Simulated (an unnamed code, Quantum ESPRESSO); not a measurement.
Consider LaZn, space group Pm-3m.

```xyz
2
Lattice="3.6912 0.0000 0.0000 0.0000 3.6912 0.0000 0.0000 0.0000 3.6912" Properties=species:S:1:pos:R:3 pbc="T T T"
La    1.8456    1.8456    1.8456
Zn    0.0000    0.0000    0.0000
```

Level of theory: DFT PBEsol, scalar-relativistic, plane waves, PAW, in the unnamed code. Run with cutoff 420 eV, 8×8×8 k-mesh, cold occupations, smearing width 0.27211 eV.

No LO-TO term; unit eigenvectors of the mass-weighted matrix.

Give the vibrational modes at Γ at this level of theory.

2 atoms give 6 modes, of which three are translations at zero and 3 are optical. In the optical mode the centre of mass rests, so Zn takes the share M(La)/(M(Zn) + M(La)) = 68 % of the kinetic energy. The highest mode in this list at Γ, 121.5 cm⁻¹, has its largest share on Zn (68 % of the kinetic energy).

Modes at Γ, with each element's share of the kinetic energy:

```tsv
mode	frequency (cm⁻¹)	symmetry	La %	Zn %
1	0.0	T1u	68	32
2	0.0	T1u	68	32
3	0.0	T1u	68	32
4	121.5	T1u	32	68
5	121.5	T1u	32	68
6	121.5	T1u	32	68
```

Displacements in mode 5 (121.5 cm⁻¹), the largest set to 1:
```
La1  0.00  0.00 -0.47
Zn2  0.00  0.00  1.00
```

Cost of the run (unnamed code, DFPT phonons, PBEsol, LaZn, 2 atoms, k-mesh 8×8×8, cutoff 420 eV): 4.3 s of wall time on 4 threads of Intel Xeon Platinum 8488C (Sapphire Rapids), shared host.

[Host names and launcher messages were left out of these logs when they were recorded.]

[Logs are printed without paths, hosts, clocks, repeated set-up lines and the standing remarks that a program may print on its own settings, such as how far it seeks lower states.]

[Hosts, paths, dates, database ids (printed as entryN), source tags and the programs' standing remarks are cut or masked in the printed files.]

[This study's Quantum ESPRESSO runs used version 7.5.]
